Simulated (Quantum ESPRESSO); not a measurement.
# AlCl3 (C2/m): the Cl K absorption edge, part 3 of 4

How do site, polarisation and core hole shape the Cl K edge of AlCl3 (C2/m)?

Quantum ESPRESSO 7.5; X-ray absorption near-edge structure, plane-wave PAW LDA, one-electron final states by a Lanczos continued fraction.

So far. Step 5 (Spectrum without a core hole, Cl atom 3): Main maxima below 24 eV (height): 0.6 eV (1.06), 4.6 eV (1.54), 7.1 eV (1.74), 17.9 eV (1.17) and 20.0 eV (1.08). 

## Step 10: Spectrum with FCH, Cl atom 1

The Lanczos recursion gives the spectrum without computing empty bands; each polarisation needs a run of its own on the full k mesh. xe0 is set between filled and empty states, and states below it are cut. The file of filecore holds the core orbital, taken from the hole-free data set.

The input, xspectra.in:

```
&input_xspectra
   calculation='xanes_dipole', edge='K'
   prefix='x', outdir='tmp', xiabs=1, xe0=4.4505
   xonly_plot=.false., x_save_file='xanes.sav'
   xniter=3000, xcheck_conv=20, xerror=0.005
   xcoordcrys=.false., xepsilon(1)=1, xepsilon(2)=0, xepsilon(3)=0
/
&plot
   xnepoint=413, xemin=-10, xemax=45, terminator=.true., cut_occ_states=.true.
   xgamma=0.4
/
&pseudos
   filecore='../Cl.wfc'
/
&cut_occ
   cut_desmooth=0.1, cut_stepl=0.05, cut_stepu=0.05, cut_ierror=1e-5
/
5 5 4 0 0 0
```

xspectra_1.in, as its differences from xspectra.in of step 10:

```diff
@@ -5,3 +5,3 @@
    xniter=3000, xcheck_conv=20, xerror=0.005
-   xcoordcrys=.false., xepsilon(1)=1, xepsilon(2)=0, xepsilon(3)=0
+   xcoordcrys=.false., xepsilon(1)=0, xepsilon(2)=1, xepsilon(3)=0
 /
```

xspectra_2.in, as its differences from xspectra_1.in of step 10:

```diff
@@ -5,3 +5,3 @@
    xniter=3000, xcheck_conv=20, xerror=0.005
-   xcoordcrys=.false., xepsilon(1)=0, xepsilon(2)=1, xepsilon(3)=0
+   xcoordcrys=.false., xepsilon(1)=0, xepsilon(2)=0, xepsilon(3)=1
 /
```

Launch:

```
$ OMP_NUM_THREADS=1 mpirun --oversubscribe --bind-to none -np 4 xspectra.x -nk 4 -in xspectra.in > xspectra.out
```

Log:

```text
     [... banner and references ...]
Reading input_file

     calculation: xanes_dipole

     xepsilon  [cartesian coordinates]:   1.000000   0.000000   0.000000

     xonly_plot: FALSE
        => complete calculation: Lanczos + spectrum plot

     filecore (core-wavefunction file): ../Cl.wfc

     main plot parameters:
        cut_occ_states: TRUE
        gamma_mode:  constant
        -> using xgamma [eV]:  0.40
        xemin [eV]: -10.00
        xemax [eV]:  45.00
        xnepoint:  413
        xe0 [eV]:   4.450500 (energy zero read in input file)

     WARNING: variable ef_r is obsolete

                      Reading SCF save directory: x.save

     tmp/x.save/

     Exchange-correlation= PZ
                           (   1   1   0   0   0   0   0)

     G-vector sticks info

                           Getting the Fermi energy

     From SCF save directory:
        ehomo [eV]:    2.2660 (highest occupied level)
        elumo [eV]:    6.6351 (lowest occupied level)
        ef    [eV]:    2.2660

     -> ef (in eV) will be written in x_save_file

                           Energy zero of the spectrum

     -> ef will NOT be used as energy zero of the spectrum
       (because xe0 read in input file)

     G-vector sticks info

     bravais-lattice index     =            0
     lattice parameter (alat)  =      11.1682  a.u.
     unit-cell volume          =    1192.3760 (a.u.)^3
     number of atoms/cell      =            8
     number of atomic types    =            3
     number of electrons       =        48.00
     number of Kohn-Sham states=           28
     kinetic-energy cutoff     =      51.0000  Ry
     charge density cutoff     =     290.0000  Ry
     Exchange-correlation= PZ
                           (   1   1   0   0   0   0   0)

     celldm(1)=  11.168192  celldm(2)=   0.000000  celldm(3)=   0.000000
     celldm(4)=   0.000000  celldm(5)=   0.000000  celldm(6)=   0.000000

     crystal axes: (cart. coord. in units of alat)
               a(1) = (   0.500342  -0.865828   0.000000 )
               a(2) = (   0.500342   0.865828   0.000000 )
               a(3) = (  -0.325778   0.000000   0.987952 )

     reciprocal axes: (cart. coord. in units 2 pi/alat)
               b(1) = (  0.999316 -0.577482  0.329525 )
               b(2) = (  0.999316  0.577482  0.329525 )
               b(3) = ( -0.000000  0.000000  1.012195 )

     PseudoPot. #1 for Cl:     Pseudo is Projector augmented-wave + core cor, Zval =  8.0

     PseudoPot. #2 for Cl:     Pseudo is Projector augmented-wave + core cor, Zval =  7.0

     PseudoPot. #3 for Al:     Pseudo is Projector augmented-wave + core cor, Zval =  3.0

     atomic species   valence    mass     pseudopotential
     Cl0               8.00     1.00000     Cl( 1.00)
     Cl                7.00     1.00000     Cl( 1.00)
     Al                3.00     1.00000     Al( 1.00)

      2 Sym. Ops. (no inversion) found

   Cartesian axes

     site n.     atom                  positions (alat units)
         1        Cl0    tau(   1) = (   0.5337836   0.0000000   0.7643786  )
         2        Cl     tau(   2) = (   0.1411235   0.0000000   0.2235736  )
         3        Cl     tau(   3) = (  -0.0041729  -0.3094295   0.7658605  )
         4        Cl     tau(   4) = (   0.6790800  -0.3094295   0.2220916  )
         5        Cl     tau(   5) = (   0.6790800   0.3094295   0.2220916  )
         6        Cl     tau(   6) = (  -0.0041729   0.3094295   0.7658605  )
         7        Al     tau(   7) = (   0.5003424   0.5780265   0.0000000  )
         8        Al     tau(   8) = (   0.5003424  -0.5780265   0.0000000  )

     number of k points=   100

     Number of k-points >= 100: set verbosity='high' to print them.

     Dense  grid:    99387 G-vectors     FFT dimensions: (  64,  64,  64)

     Smooth grid:    58733 G-vectors     FFT dimensions: (  54,  54,  54)

     The potential is recalculated from file :
     tmp/x.save/charge-density

     Starting wfcs are   32 atomic wfcs
     Checking if some PAW data can be deallocated...

               Reading core wavefunction file for the absorbing atom

     ../Cl.wfc successfully read

                              Attributing the PAW radii
                     for the absorbing atom [units: Bohr radius]

        PAW proj 1: r_paw(l= 0)= 1.95  (1.5*r_cut)
        PAW proj 2: r_paw(l= 0)= 1.95  (1.5*r_cut)
        PAW proj 3: r_paw(l= 1)= 2.40  (1.5*r_cut)
        PAW proj 4: r_paw(l= 1)= 2.40  (1.5*r_cut)

        NB: The calculation will not necessary use all these r_paw values.
            - For a edge in the electric-dipole approximation,
              only the r_paw(l=1) values are used.
            - For a K edge in the electric-quadrupole approximation,
              only the r_paw(l=2) values are used.

            - For a L2 or L3 edge in the electric-quadrupole approximation,

              all projectors (s, p and d) are used.

                          Starting XANES calculation
                     in the electric dipole approximation

     Method of calculation based on the Lanczos recursion algorithm
        - STEP 1: Construction of a kpoint-dependent Lanczos basis,
          in which the Hamiltonian is tridiagonal (each 'iter'
          corresponds to the calculation of one more Lanczos vector)
        - STEP 2: Calculation of the cross-section as a continued fraction
          averaged over the k-points.

     ... Begin STEP 1 ...

        Radial transition matrix element(s) used in the calculation of the
        initial vector of the Lanczos basis (|tilde{phi}_abs> normalized)
        | For PAW proj. (l=1) #1: radial matrix element =   0.019254763
        | For PAW proj. (l=1) #2: radial matrix element =   0.026369894

NB: the    25 k-point are not all listed below because npool=  4
        |-------------------------------------------------------------
        ! k-point #     1:  ( 0.0000,  0.0000,  0.0000),  0.0200,   1
        |-------------------------------------------------------------
 okvan= T
        |   Norm of the initial Lanczos vector: 0.18067356E-01
        |   Estimated error at iter     20:   1.00518866
        |   Estimated error at iter     40:   0.29978492
        |   Estimated error at iter     60:   0.16949864
        |   Estimated error at iter     80:   0.21112082
        |   Estimated error at iter    100:   0.15209781
[...]
!   => CONVERGED at iter    400 with error=  0.00470676
        |-------------------------------------------------------------
        ! k-point #     2:  ( 0.0000,  0.0000,  0.2530),  0.0200,   1
        |-------------------------------------------------------------
 okvan= T
        |   Norm of the initial Lanczos vector: 0.18065498E-01
[...]
!   => CONVERGED at iter    500 with error=  0.00227078
        |-------------------------------------------------------------
     [... 22 further k-points ...]
        ! k-point #    25:  ( 0.3997,  0.0000,  0.1318),  0.0200,   1
        |-------------------------------------------------------------
 okvan= T
        |   Norm of the initial Lanczos vector: 0.18065574E-01
[...]
|   Estimated error at iter    420:   0.00695020
        |   Estimated error at iter    440:   0.00571419
        |   Estimated error at iter    460:   0.00521586
        !   => CONVERGED at iter    480 with error=  0.00468386

     Results of STEP 1 successfully written in x_save_file
     x_save_file name:
     ->  xanes.sav
     x_save_file version:  2

     ... End STEP 1 ...

     ... Begin STEP 2 ...

     The spectrum is calculated using the following parameters:
        xe0 [eV]:    4.4505
        the occupied states are elimintate from the spectrum
        xemin [eV]: -10.00
        xemax [eV]:  45.00
        xnepoint:  413
        constant broadening parameter [eV]:    0.400
        Core level energy [eV]:  -2822.
         (from electron binding energy of neutral atoms in X-ray data booklet)

     Cross-section successfully written in xanes.dat

     ... End STEP 2 ...

                                END JOB XSpectra
```

Wall time 1.8 min (4 MPI ranks of Intel Xeon 6975P-C (Granite Rapids), shared host); peak memory 0.11 GiB.

The Cl K spectrum, Cl atom 1, full core hole (charged cell) (energy from the lowest empty level; intensity scaled to a mean of 1 over the first 20 eV; the points at xe0, where the cut of filled states can leave a spike, are interpolated; polarised curves are means over the symmetry-equivalent atoms):

```csv
E (eV),isotropic,ε ∥ x,ε ∥ y,ε ∥ z
-2.00,0.08,0.05,0.13,0.06
-1.25,0.13,0.07,0.23,0.10
-0.50,0.33,0.14,0.66,0.20
0.25,1.35,0.46,2.87,0.72
1.00,0.86,0.53,1.15,0.91
1.75,0.38,0.30,0.44,0.41
2.50,0.67,0.67,0.57,0.76
3.25,1.29,1.20,1.22,1.45
4.00,1.49,1.13,1.62,1.71
4.75,1.42,1.30,1.53,1.43
5.50,1.37,1.29,1.50,1.32
6.25,1.54,1.59,1.71,1.32
7.00,1.31,1.50,1.25,1.18
7.75,1.12,1.22,1.07,1.08
8.50,0.75,0.66,0.71,0.86
9.25,0.59,0.49,0.66,0.62
10.00,0.57,0.55,0.63,0.52
10.75,0.64,0.67,0.67,0.57
11.50,0.63,0.68,0.64,0.56
12.25,0.69,0.67,0.69,0.71
13.00,0.86,0.89,0.80,0.89
13.75,0.84,0.88,0.75,0.89
14.50,0.98,0.93,0.92,1.08
15.25,1.07,0.94,1.10,1.17
16.00,1.08,1.03,1.13,1.09
16.75,1.19,1.10,1.18,1.30
17.50,1.24,1.18,1.26,1.29
18.25,1.15,1.17,1.15,1.13
19.00,0.98,1.01,1.00,0.92
19.75,0.95,0.95,1.05,0.85
20.50,0.96,0.98,1.04,0.86
21.25,0.88,0.90,0.92,0.82
22.00,0.93,1.02,0.84,0.93
22.75,0.91,0.98,0.87,0.88
23.50,0.84,0.90,0.81,0.81
24.25,0.75,0.77,0.72,0.77
25.00,0.73,0.76,0.67,0.76
25.75,0.79,0.84,0.70,0.84
26.50,0.83,0.90,0.69,0.91
27.25,0.82,0.94,0.64,0.87
28.00,0.81,0.94,0.63,0.87
28.75,0.84,0.98,0.62,0.91
29.50,0.85,0.95,0.65,0.93
30.25,0.80,0.87,0.67,0.86
31.00,0.85,0.96,0.72,0.87
31.75,0.91,0.96,0.81,0.96
```

Main maxima below 24 eV (height): 0.5 eV (1.55), 4.2 eV (1.50), 6.2 eV (1.54), 13.2 eV (0.87), 17.2 eV (1.27) and 22.1 eV (0.93). 

The hole costs E(hole) − E(ground) = 2821.53 eV, and the lowest empty level of the hole cell lies at 6.63 eV, which puts the zero at 2828.16 eV. One term is added: -17.80 eV, since the hole is spin-paired here and a spin-polarised one costs that much less in the free atom (computed apart). The photon energy is then 2810.36 eV. The functional and the charged cell's background leave an error in such absolute values: in the free atom LDA prices this hole 9.7 eV below PBE (computed apart), and PBE is itself good to a few eV.

## Step 11: Another broadening

The final state's lifetime shortens with energy, so measured features broaden above the edge; the saved Lanczos coefficients are redrawn with a width that grows.

The input, xspectra_plot.in:

```
&input_xspectra
   calculation='xanes_dipole', edge='K'
   prefix='x', outdir='tmp', xiabs=1, xe0=4.4505
   xonly_plot=.true., x_save_file='xanes.sav'
   xniter=3000, xcheck_conv=20, xerror=0.005
   xcoordcrys=.false., xepsilon(1)=1, xepsilon(2)=0, xepsilon(3)=0
/
&plot
   xnepoint=413, xemin=-10, xemax=45, terminator=.true., cut_occ_states=.true.
   gamma_mode='variable', gamma_energy(1)=4, gamma_energy(2)=25, gamma_value(1)=0.32, gamma_value(2)=2.5
/
&pseudos
   filecore='../Cl.wfc'
/
&cut_occ
   cut_desmooth=0.1, cut_stepl=0.05, cut_stepu=0.05, cut_ierror=1e-5
/
5 5 4 0 0 0
```

Launch:

```
$ OMP_NUM_THREADS=1 xspectra.x -in xspectra_plot.in > xspectra_plot.out
```

Log:

```text
     [... banner and references ...]
Reading input_file
     -------------------------------------------------------------------------

     calculation: xanes_dipole

     xonly_plot: TRUE
        => only the spectrum plot

     main plot parameters:
        cut_occ_states: TRUE
        gamma_mode:  variable
        -> first, constant up to point ( 4.00, 0.32) [eV]
        -> then, linear up to point (25.00, 2.50) [eV]
        -> finally, constant up to xemax
        xemin [eV]: -10.00
        xemax [eV]:  45.00
        xnepoint:  413
[...]
xemin [eV]: -10.00
        xemax [eV]:  45.00
        xnepoint:  413
        energy-dependent broadening parameter:
         -> first, constant up to point ( 4.00, 0.32) [eV]
         -> then, linear up to point (25.00, 2.50) [eV]
         -> finally, constant up to xemax
        Core level energy [eV]:  -2822.
         (from electron binding energy of neutral atoms in X-ray data booklet)

     Cross-section successfully written in xanes.dat

     -------------------------------------------------------------------------
                                END JOB XSpectra
     -------------------------------------------------------------------------
[key lines of the parts left out:]
Fermi level [eV]:   2.2660
```

Run time: 4.6 s. Hardware: 1 MPI rank; peak memory 0.05 GiB.

With a Lorentzian half width 0.32 eV up to 4 eV, rising linearly to 2.5 eV at 25 eV (counted from xe0, 2.2 eV below the zero used here), the maxima are 0.5 eV (1.83), 4.1 eV (1.46), 6.0 eV (1.41) and 17.1 eV (1.05).

## Step 12: Cell with FCH, Cl atom 3

The holes are 5.9 Å apart. The excited electron is left out and a uniform background balances the charge.

The input, scf.in:

```
&control
   calculation='scf', prefix='x', pseudo_dir='../pp', outdir='tmp', tprnfor=.true.
/
&system
   ibrav=0, nat=8, ntyp=3, nbnd=28
   ecutwfc=51, ecutrho=290
   occupations='fixed'
   tot_charge=1
/
&electrons
   conv_thr=8.0e-08, electron_maxstep=120
   mixing_beta=0.5
/
ATOMIC_SPECIES
Cl 1.0 Cl.lda-nl-kjpaw.UPF
Cl0 1.0 Cl.lda-nl-kjpaw-1sch.UPF
Al 1.0 Al.lda-nl-kjpaw.UPF
CELL_PARAMETERS angstrom
  2.95700000 -5.11700000 0.00000000
  2.95700000 5.11700000 0.00000000
  -1.92533108 0.00000000 5.83875023
ATOMIC_POSITIONS crystal
Cl   0.78530000 0.78530000 0.77370000
Cl   0.21470000 0.21470000 0.22630000
Cl0  0.42689000 0.06951000 0.77520000
Cl   0.93049000 0.57311000 0.22480000
Cl   0.57311000 0.93049000 0.22480000
Cl   0.06951000 0.42689000 0.77520000
Al   0.16620000 0.83380000 0.00000000
Al   0.83380000 0.16620000 0.00000000
K_POINTS automatic
4 4 3 0 0 0
```

Launch:

```
$ OMP_NUM_THREADS=1 mpirun --oversubscribe --bind-to none -np 4 pw.x -nk 4 -in scf.in > scf.out
```

Log:

```text
     [... banner and references ...]
[banner, memory and clock lines left out]
G-vector sticks info

     bravais-lattice index     =            0
     lattice parameter (alat)  =      11.1682  a.u.
     unit-cell volume          =    1192.3760 (a.u.)^3
     number of atoms/cell      =            8
     number of atomic types    =            3
     number of electrons       =        48.00
     number of Kohn-Sham states=           28
     kinetic-energy cutoff     =      51.0000  Ry
[...]
Forces acting on atoms (cartesian axes, Ry/au):

     atom    1 type  1   force =     0.00704501    0.00551479   -0.00930907
     atom    2 type  1   force =     0.00397078   -0.01105381   -0.01248806
     atom    3 type  2   force =     0.02215883    0.03767093   -0.06824424
[...]
atom    7 type  3   force =    -0.07958970    0.00828838    0.07064281
     atom    8 type  3   force =     0.04843253   -0.06265127    0.07167648

     Total force =     0.177513     Total SCF correction =     0.000164

     XML data file, charge density, pseudopotentials, collected wavefunctions
[key lines of the parts left out:]
!    total energy              =    -538.03027536 Ry
convergence has been achieved in   8 iterations
```

It took 16 s on 4 MPI ranks; peak memory 0.15 GiB; 63 s of CPU time.

Energy with the hole: -85492.556 eV, cores included.

## Step 13: Spectrum with FCH, Cl atom 3

Changes to xspectra.in since step 10:

```diff
@@ -2,3 +2,3 @@
    calculation='xanes_dipole', edge='K'
-   prefix='x', outdir='tmp', xiabs=1, xe0=4.4505
+   prefix='x', outdir='tmp', xiabs=2, xe0=4.3864
    xonly_plot=.false., x_save_file='xanes.sav'
```

Launch:

```
$ OMP_NUM_THREADS=1 mpirun --oversubscribe --bind-to none -np 4 xspectra.x -nk 4 -in xspectra.in > xspectra.out
```

Log:

```text
     [... banner and references ...]
Reading input_file

     calculation: xanes_dipole

     xepsilon  [cartesian coordinates]:   1.000000   0.000000   0.000000

     xonly_plot: FALSE
        => complete calculation: Lanczos + spectrum plot

     filecore (core-wavefunction file): ../Cl.wfc

     main plot parameters:
        cut_occ_states: TRUE
        gamma_mode:  constant
        -> using xgamma [eV]:  0.40
        xemin [eV]: -10.00
        xemax [eV]:  45.00
        xnepoint:  413
        xe0 [eV]:   4.386400 (energy zero read in input file)

[...]
Results of STEP 1 successfully written in x_save_file
     x_save_file name:
     ->  xanes.sav
     x_save_file version:  2

     ... End STEP 1 ...

     ... Begin STEP 2 ...

     The spectrum is calculated using the following parameters:
        xe0 [eV]:    4.3864
        the occupied states are elimintate from the spectrum
        xemin [eV]: -10.00
        xemax [eV]:  45.00
        xnepoint:  413
        constant broadening parameter [eV]:    0.400
        Core level energy [eV]:  -2822.
         (from electron binding energy of neutral atoms in X-ray data booklet)

     Cross-section successfully written in xanes.dat

     ... End STEP 2 ...

                                END JOB XSpectra
```

Elapsed: 1.8 min, on 4 MPI ranks; peak memory 0.1 GiB.

The Cl K spectrum, Cl atom 3, full core hole (charged cell) (energy from the lowest empty level; intensity scaled to a mean of 1 over the first 20 eV; the points at xe0, where the cut of filled states can leave a spike, are interpolated; polarised curves are means over the symmetry-equivalent atoms):

```csv
E (eV),isotropic,ε ∥ x,ε ∥ y,ε ∥ z
-2.0,0.08,0.11,0.07,0.06
-1.4,0.12,0.17,0.10,0.09
-0.8,0.22,0.34,0.19,0.14
-0.2,0.63,1.05,0.51,0.32
0.4,1.54,2.42,1.23,0.98
1.0,0.81,0.94,0.65,0.86
1.6,0.39,0.43,0.34,0.40
2.2,0.50,0.47,0.47,0.55
2.8,0.93,0.85,0.90,1.05
3.4,1.36,1.37,1.23,1.49
4.0,1.41,1.47,1.27,1.50
4.6,1.41,1.46,1.36,1.42
5.2,1.39,1.46,1.34,1.38
5.8,1.54,1.63,1.43,1.56
6.4,1.55,1.56,1.59,1.50
7.0,1.41,1.34,1.55,1.34
7.6,1.18,1.19,1.28,1.08
8.2,0.85,0.85,0.82,0.89
8.8,0.66,0.64,0.58,0.76
9.4,0.60,0.63,0.53,0.63
10.0,0.53,0.57,0.51,0.52
10.6,0.60,0.63,0.63,0.54
11.2,0.63,0.68,0.66,0.56
11.8,0.66,0.64,0.71,0.63
12.4,0.73,0.71,0.77,0.72
13.0,0.81,0.81,0.82,0.78
13.6,0.84,0.82,0.84,0.87
14.2,0.88,0.89,0.86,0.90
14.8,1.01,1.04,0.98,1.01
15.4,1.07,1.06,1.04,1.10
16.0,1.09,1.08,1.04,1.15
16.6,1.14,1.14,1.10,1.18
17.2,1.15,1.14,1.09,1.20
17.8,1.18,1.16,1.14,1.26
18.4,1.14,1.12,1.14,1.15
19.0,1.04,1.03,1.05,1.03
19.6,1.00,1.02,0.99,1.00
20.2,1.04,1.06,1.06,1.01
20.8,0.97,1.03,0.98,0.92
21.4,0.91,0.92,0.94,0.88
22.0,0.90,0.89,0.94,0.86
22.6,0.84,0.85,0.93,0.75
23.2,0.84,0.83,0.88,0.80
23.8,0.84,0.82,0.86,0.86
24.4,0.77,0.73,0.77,0.82
25.0,0.76,0.72,0.74,0.83
25.6,0.78,0.71,0.77,0.85
26.2,0.80,0.72,0.84,0.85
26.8,0.79,0.76,0.84,0.78
27.4,0.81,0.76,0.86,0.80
28.0,0.83,0.72,0.91,0.85
28.6,0.81,0.69,0.90,0.82
29.2,0.79,0.70,0.84,0.81
29.8,0.81,0.72,0.86,0.87
30.4,0.83,0.75,0.86,0.88
31.0,0.86,0.78,0.86,0.93
31.6,0.88,0.83,0.88,0.92
```

Main maxima below 24 eV (height): 0.4 eV (1.55), 3.7 eV (1.44), 6.0 eV (1.59), 17.9 eV (1.19) and 20.2 eV (1.04). 

The hole costs E(hole) − E(ground) = 2821.51 eV, and the lowest empty level of the hole cell lies at 6.66 eV, which puts the zero at 2828.17 eV. With the free-atom term of -17.80 eV for this edge, the photon energy is 2810.37 eV.

(Part 3 of 4 ends here.)

[Banner, clock and machine lines of the logs are left out without a mark of their own.]

[Logs are printed without paths, hosts, clocks, repeated set-up lines and the standing remarks that a program may print on its own settings, such as how far it seeks lower states.]

[Hosts, paths, dates, database ids (printed as entryN), source tags and the programs' standing remarks are cut or masked in the printed files.]

[Lists of maxima count a maximum above −3 eV only where it reaches 4 % of the highest in the window and stands out from its surroundings by 2 % of it (1.5 % where it reaches 55 %); shoulders and weaker maxima are passed over, and of the rest the first, up to two pre-edge ones and the few strongest are named.]
